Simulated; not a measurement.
# C_Li in LiF (Fm-3m), charge 0, part 2 of 2

Wanted: the geometry of C_Li at charge 0 in LiF (Fm-3m), and the states that it brings. We take a cell of 54 host atoms with 1 Li taken out and 1 C put in.

Plane-wave PAW DFT, PBEsol; relaxation and single points of a defect supercell.

So far. Step 2 (Relaxation, PBEsol): Among the atoms that came to bonding distance: F32–C51 1.55 Å (from 2.00); F34–C51 1.56 Å (from 2.00).

### 3. Levels and charges at this geometry

Level of this step: plane-wave PAW DFT, PBEsol; single point of a neutral defect supercell on the structure relaxed with PBEsol; PAW set soft_1.

Defect states can disperse in a cell of this size, so the energy is taken again at a 2×2×2 shifted mesh, on the relaxed structure. This run also reports how far each state near the gap is spread, and the spin density at the nuclei.

The sampling is now a 2×2×2 shifted mesh.

q0_M1.point/input.yaml

```yaml
crystal:
  checkpoint: "../q0_M1.relax.run"
  host: checkpoint
basis:
  ecutwfc: 420
  xc_grid: 2
hamiltonian:
  xc: pbesol
  pseudopotentials: { kind: paw, paw: { folder: soft_1 }, xc_functional: pbe }
kpoints:
  mp_grid: { grid: [2, 2, 2], shift: [0.5, 0.5, 0.5] }
magnetization:
  spin_polarized: true
  initial_magnetization: 1
  spin_locking: { lock_magnetization: hard }
scf:
  occupations: { method: fermi_dirac, width: 0.01 }
  max_iter: 60
output:
  forces: true
  eigenvalues: true
  charged_corrections:
    epsilon: 2.09
    static_epsilon: 9.46
    defect_position: [0.666667, 0.666667, 0.333333]
  eigenstates: { localisation: true }
  populations: true
  efg: {}
checkpoint:
  read: "../q0_M1.relax.run"
  write: "../q0_M1.point.run"
  compress: false
  write_wavefunctions: false
  write_every: 100000
```

Run with:

```sh
$ dft run input.yaml --threads 4 --pin off --max-ram 7536MiB --backend cpu --events-out ev --progress --plain --runs-dir out
```

Numbers of over 12 decimals in the logs are rounded to 6 here.

The program printed:

```text
[...]
crystal.checkpoint: the structure is that of <dir>, a `relax` run, at its step 27: its result, under pbesol at a charge of 0 e; 54 atoms read, 0 with a starting moment; crystal.structure_sha256 for this input is
[...]
Crystal: 54 atoms, lattice volume = 434.138 Å³
Basis set: ecut = 420 eV, 8441 PW (Γ), exchange–correlation on 120×120×120 points (8 copies of the dense FFT grid, shifted against one another)
Bands: 190, of which v1, the nominal top of the filled ones, is band 136 counted from 1 (135 counted from 0)
Symmetry: 1 space group operations
[...]
k-points: 4 of 8 (time reversal used)
[...]
Stability of the state it starts from, as read at its close in the collinear treatment: not read negative (Ritz values of 1 − χ₀K, real part plus size of imaginary part, from 0.88 to 1.1, by its mixing steps under no symmetry); [...]
Starting moments: Σ|m| = 1 μB on 54 of 54 sites; this step starts from the density that it was given
[...]
iter 1 solved again at ethr=7.48e-7 eV; its pass at ethr=3.10e-3 eV (dr2=2.03e-3 eV) is discarded
[...]
SCF iter   6: F=-27209.787332 eV  HF=-27209.787332 eV  |F-HF|=9.79e-9  |Δ(HF+E_count)|=   7.39e-9  Δρ=1.79e-6 (↑1.70e-6 ↓1.79e-6)  dr2=3.38e-8  dr2_m=4.13e-10  M=1.000 μB ∫|m|=1.061 μB  ethr=3.69e-11  ⟨swp⟩=11.9  Hψ=6935  notcnv=0
SCF 1 converged in 6 iterations: F = -27209.787332 eV  dr2 = 3.38e-8
[...]
SCF converged after 6 iterations
[...]
Magnetization: 1.0000 μB (136.0000 up, 135.0000 down)
Absolute magnetization: 1.0629 μB (∫|ρ↑−ρ↓|, with the PAW one-centre terms)
[...]
Per-site moments (μB) at R_I (Å): [(0.000707853, 0.742141), (-5.097996161310806e-5, 0.755933), (2.7607419838431048e-5, 0.822824), [... 51 left out ...]
Free energy (F): -27209.787332 eV
[...]
Internal energy: -27209.787332 eV  (E = F + TS)
E sigma→0 (E₀):  -27209.787332 eV
Fermi energy:    6.530872 (↑ 7.257184, ↓ 5.405153) eV
[...]
--- Forces (eV/Å), atoms counted from 1 ---
  atom   1  Li    -0.00025858    -0.00041504    -0.00063571
  atom   2  F      0.00152819     0.00178082     0.00118219
  [... 6 atoms left out ...]
  atom   9  Li     0.00147886    -0.00104726     0.00060103
  [... 3 atoms left out ...]
  atom  13  Li     0.00163495    -0.00083280    -0.00260136
  [... 1 atom left out ...]
  atom  15  Li     0.00125574     0.00441263     0.00252464
  [... 12 atoms left out ...]
  atom  28  F     -0.00069837    -0.01804698    -0.00497557
  [... 3 atoms left out ...]
  atom  32  F     -0.01152721    -0.03954603    -0.02144551
  [... 1 atom left out ...]
  atom  34  F      0.04317729     0.00991288     0.02008091
  [... 9 atoms left out ...]
  atom  44  F      0.00152028     0.00129516     0.00359535
  [... 1 atom left out ...]
  atom  46  F     -0.00099135    -0.00478281     0.00056828
  [... 3 atoms left out ...]
  atom  50  F     -0.00066557    -0.00489802    -0.00731430
  atom  51  C     -0.03024357     0.04185555     0.00219806
  [... 3 atoms left out ...]
  max |Σ_I F_I| component: 4.09e-5 eV/Å
--- PAW observables at the nuclei: V_zz in 10²¹ V/m², potentials from the cell's mean, atoms counted from 1 ---
  [... 16 lines on atoms farther from the defect left out ...]
  atom   9  Li V_zz =    -0.055668   η = 0.1706   by run symmetry: allowed
            electrostatic potential = -166.768623 V   contact ρ = 92.999383 e/Å³   contact ρ_s (e/Å³): all electrons -0.000134, valence -0.000133
  [... 6 lines on atoms farther from the defect left out ...]
  atom  13  Li V_zz =    -0.045006   η = 0.3159   by run symmetry: allowed
[...]
atom  15  Li V_zz =    -0.042024   η = 0.4168   by run symmetry: allowed
[...]
atom  28  F  V_zz =    -3.527695   η = 0.0213   by run symmetry: allowed
[...]
atom  32  F  V_zz =   +15.692404   η = 0.1040   by run symmetry: allowed
[...]
atom  34  F  V_zz =   +15.657742   η = 0.0907   by run symmetry: allowed
[...]
atom  44  F  V_zz =    -2.349084   η = 0.2084   by run symmetry: allowed
[...]
atom  46  F  V_zz =    -2.228649   η = 0.1708   by run symmetry: allowed
[...]
atom  50  F  V_zz =    -2.468661   η = 0.1107   by run symmetry: allowed
[...]
atom  51  C  V_zz =    -8.597449   η = 0.3814   by run symmetry: allowed
[...]
--- Band table (eV; the first three rows and the last of 8) ---
[...]
[... further k-points left out ...]
--- Löwdin populations: 54 sites ---
  site symbol       q [e]    m [muB]
     0     Li      2.2220     0.0009
     1      F      7.7221    -0.0001
  [... 6 atoms left out ...]
     8     Li      2.2205    -0.0003
  [... 3 atoms left out ...]
    12     Li      2.2228     0.0003
  [... 1 atom left out ...]
    14     Li      2.2225     0.0003
  [... 12 atoms left out ...]
    27      F      7.7089     0.0274
  [... 3 atoms left out ...]
    31      F      7.3541     0.0288
  [... 1 atom left out ...]
    33      F      7.3627     0.0261
  [... 9 atoms left out ...]
    43      F      7.7171     0.0015
  [... 1 atom left out ...]
    45      F      7.7188     0.0016
  [... 3 atoms left out ...]
    49      F      7.7130     0.0235
    50      C      3.9430     0.8781
  [... 3 atoms left out ...]
  spilling = 0.005822 (of n_electrons = 271.000000)
```

It took 55 s on 4 threads of Arm Neoverse V1, shared host; peak memory 1.9 GiB; 3.5 min of CPU time.

Under PBEsol at a 2×2×2 shifted mesh the largest force component on this structure is 0.04 eV/Å.

States next to the filling edge at the first k-point, on the run's own zero (eigenstates.tsv). The participation number counts the atoms that a state is spread over, of 54; bands count from 0.

```
spin  band  energy (eV)  occupation  participation  largest share on  share
down   129        1.045        1.00           16.7               F28   0.14
down   130        1.078        1.00           14.7               F50   0.15
down   131        1.149        1.00            9.9               F28   0.24
down   132        1.190        1.00           10.7               F46   0.20
down   133        1.218        1.00            6.8               F28   0.25
down   134        3.204        1.00            3.5               C51   0.50
down   135        7.522        0.00            2.1               C51   0.68
down   136        9.381        0.00            3.9               C51   0.48
down   137        9.695        0.00            3.8               C51   0.47
down   138       10.646        0.00           47.9               C51   0.06
down   139       11.550        0.00           48.5               F26   0.03
  up   130        1.064        1.00           14.1               F50   0.16
  up   131        1.120        1.00           10.5               F28   0.22
  up   132        1.173        1.00           11.0               F46   0.21
  up   133        1.205        1.00            7.1               F28   0.23
  up   134        2.653        1.00            4.2               C51   0.43
  up   135        5.510        1.00            2.1               C51   0.69
  up   136        8.971        0.00            3.3               C51   0.51
  up   137        9.164        0.00            3.1               C51   0.52
  up   138       10.588        0.00           50.8               C51   0.03
  up   139       11.537        0.00           48.6               F26   0.03
  up   140       11.813        0.00           41.3               F30   0.06
```

Under PBEsol at the first k-point of a 2×2×2 shifted mesh, the highest filled state is spin up, spread over 2 of 54 atoms, and the lowest empty one, 2.01 eV above it, is spin down, spread over 2 of 54 atoms.

Löwdin populations of the atoms near the centre, and their excess over far atoms of the same element, which can also hold differences between inequivalent host sites (the log counts sites from 0):

```
atom  distance from the centre (Å)  electrons  excess
 C51                          0.58      3.943       -
 F34                          1.90      7.363  -0.358
 F32                          1.96      7.354  -0.367
 F46                          2.15      7.719  -0.002
 F44                          2.16      7.717  -0.004
 F50                          2.29      7.713  -0.008
 F28                          2.43      7.709  -0.012
 Li9                          2.68      2.221   0.000
```

The largest moments in the atoms' spheres: C51 0.40, F32 0.03, F34 0.03, F28 0.03, F50 0.03, F16 0.00 μB.

Contact couplings A = (2/3) μ0 ge μB gN μN ρs / (2S h), for each element's most abundant magnetic isotope:

```
atom  isotope  distance from the centre (Å)  contact spin density (e/Å³)  A (MHz)
 F28      19F                          2.43                        0.409    255.0
 F50      19F                          2.29                        0.404    252.0
 C51      13C                          0.58                        0.490     81.6
 F32      19F                          1.96                       0.0735     45.8
 F34      19F                          1.90                       0.0655     40.9
 F16      19F                          3.45                       0.0428     26.7
 F24      19F                          4.36                       0.0105      6.5
 F22      19F                          4.35                      0.00816      5.1
 F46      19F                          2.15                      0.00606      3.8
Li33      7Li                          2.86                       0.0139      3.6
```

From the caveats of place-levels on the PBEsol run of this state at a 2×2×2 shifted mesh, each cut to its opening words:

- charge 0 (1 μB): its alignment with the host at atomic sites is doubtful: the cell is too small to show whether the defect's potential has decayed: take a larger one
- charge 0 (1 μB): the far atoms show a dipole or second moment of the defect's charge, for which the correction takes or leaves out 0.078 eV: further moments aren't read, and [...]

### 4. Summary of results

| Property | Result |
| --- | --- |
| charge | 0 |
| total moment | 1.00 μB, locked in the input |
| energy gained in the first finished relaxation of this state as set up | 1.62 eV, from the randomly displaced start |
| largest displacement from the ideal sites | 0.58 Å |
| neighbours of C51 | F 1.55, F 1.56, F 2.39, F 2.50, Li 2.51, Li 2.55, F 2.56, Li 2.57, F 2.60 Å |
| move of C51 off its site | 0.58 Å |
| highest filled state at the first k-point | spin up, spread over 2 of 54 atoms |
| lowest empty state at the first k-point | 2.01 eV above it, spin down, spread over 2 of 54 atoms |
| largest contact hyperfine coupling | 255 MHz (19F, F28) |

In words: At charge 0 the cell relaxes by 1.62 eV from its start (a figure that depends in part on that start) in its first finished relaxation; after the last one (PBEsol) atoms stand up to 0.58 Å from the ideal sites; at the first k-point the highest filled state is spread over 2 of 54 atoms and the lowest empty one lies 2.01 eV above it. place-levels (PBEsol) holds charge 0 at 1 μB, and puts (+1/0) at 4.52 eV and (0/−1) at 4.95 eV above the valence top, with a gap of 9.06 eV. The energy fell by 1.621 eV from the randomly displaced start; against the sites as typed, C51 ends farthest off, by 0.58 Å, once the mean shift is taken out. What this leaves open: the images are only 8.5 Å apart; PBEsol makes the gap too small and tends to spread out bound carriers.

[Logs are printed without paths, hosts, clocks, repeated set-up lines and the standing remarks that a program may print on its own settings, such as how far it seeks lower states.]

[Hosts, paths, dates, database ids (printed as entryN), source tags and the programs' standing remarks are cut or masked in the printed files.]

[A defect's name tells the site on which it was built; relaxed atoms can leave that site.]

[For some hosts the program warned that the k-mesh of the response run may be too coarse for force constants and the static dielectric constant; such warnings are not shown here.]
